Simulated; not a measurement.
# Al (Fm-3m, 1 atom in the cell): vibrational entropy S against temperature, fitted and tested on a withheld row

System: Al (Fm-3m, 1 atom in the cell), 1 Al in the cell. Cell as run: a = 2.838, b = 2.838, c = 2.838 Å, angles 60.0, 60.0, 60.0°, 1 atoms. From the study “Lattice dynamics of Al (Fm-3m, 1 atom in the cell)”.

Method: DFT PBEsol, scalar-relativistic, plane waves, PAW. Settings shared by all rows: cutoff 420 eV, 24×24×24 k-mesh, 4×4×4 q-mesh, Methfessel-Paxton occupations, smearing width 0.2 eV. The program's warnings: eigensolver not converged. A phonon run warned that its eigensolver left some bands unconverged in a pass. These are harmonic frequencies at zero temperature: anharmonic shifts, linewidths and thermal expansion are left out.

Harmonic thermodynamic functions per atom, from the density of states. Interpolated from a 4×4×4 q mesh.

Computed values, one withheld:

```
temperature (K)  vibrational entropy S (J/mol-atom/K)
              0                                  0.00
             50                                  1.10
            100                                  6.34
            200                                 17.98
            300                                 26.78
            400                                 33.46
            500                                 38.80
            600                                     ?
            700                                 46.98
            800                                 50.26
            900                                 53.17
           1000                                 55.77
```

**Question.** What vibrational entropy S should the row at temperature = 600 K hold? Fit a suitable law to the other rows.

**Law.** At high temperature the harmonic entropy is S = 3R [ln(T/θ₀) + 1] + b/T², with kθ₀ the geometric mean of ħω, so S − 3R ln T is a straight line in 1/T² (3R = 24.943 J/(mol K), T in K). Only rows from 300 K up are used. In symbols, S − 3R ln T = c0 + c1 (10⁴/T²), with vibrational entropy S in J/mol-atom/K.

**Fit.** Least squares on 7 rows: the means are 0.0388556 for 10⁴/T² and -116.233 for S − 3R ln T; the sums about the means are Sxx = 0.00819644 and Sxy = 0.084481. So c1 = Sxy/Sxx = 10.307 and c0 = -116.233 − c1 × 0.0388556 = -116.634.

```
temperature (K)    10⁴/T²  S − 3R ln T  computed     fit  computed − fit
            300   0.11111    -115.4917     26.78  26.783          -0.003
            400    0.0625    -115.9875     33.46  33.458           0.002
            500      0.04    -116.2135     38.80  38.792           0.008
            700  0.020408    -116.4262     46.98  46.983          -0.003
            800  0.015625    -116.4769     50.26  50.264          -0.004
            900  0.012346    -116.5049     53.17  53.168           0.002
           1000      0.01    -116.5329     55.77  55.772          -0.002
```

The intercept is 3R (1 − ln θ₀), so θ₀ = exp(1 − c0/3R) = 292 K, or 203 cm⁻¹.

**Prediction.** At temperature = 600 K, 10⁴/T² = 0.027778, the fit gives S − 3R ln T = -116.3477, so the law predicts 43.213 J/mol-atom/K. The computed value is 43.22 J/mol-atom/K, within one unit of its last digit of the prediction. The row lies between fitted rows, so this is an interpolation.

Run time: 93 s on 4 threads of Arm Neoverse V1, shared host (DFPT phonons, PBEsol, Al, 1 atom, k-mesh 24×24×24, cutoff 420 eV, q-mesh 4×4×4).

[Logs are printed without paths, hosts, clocks, repeated set-up lines and the standing remarks that a program may print on its own settings, such as how far it seeks lower states.]

[Hosts, paths, dates, database ids (printed as entryN), source tags and the programs' standing remarks are cut or masked in the printed files.]
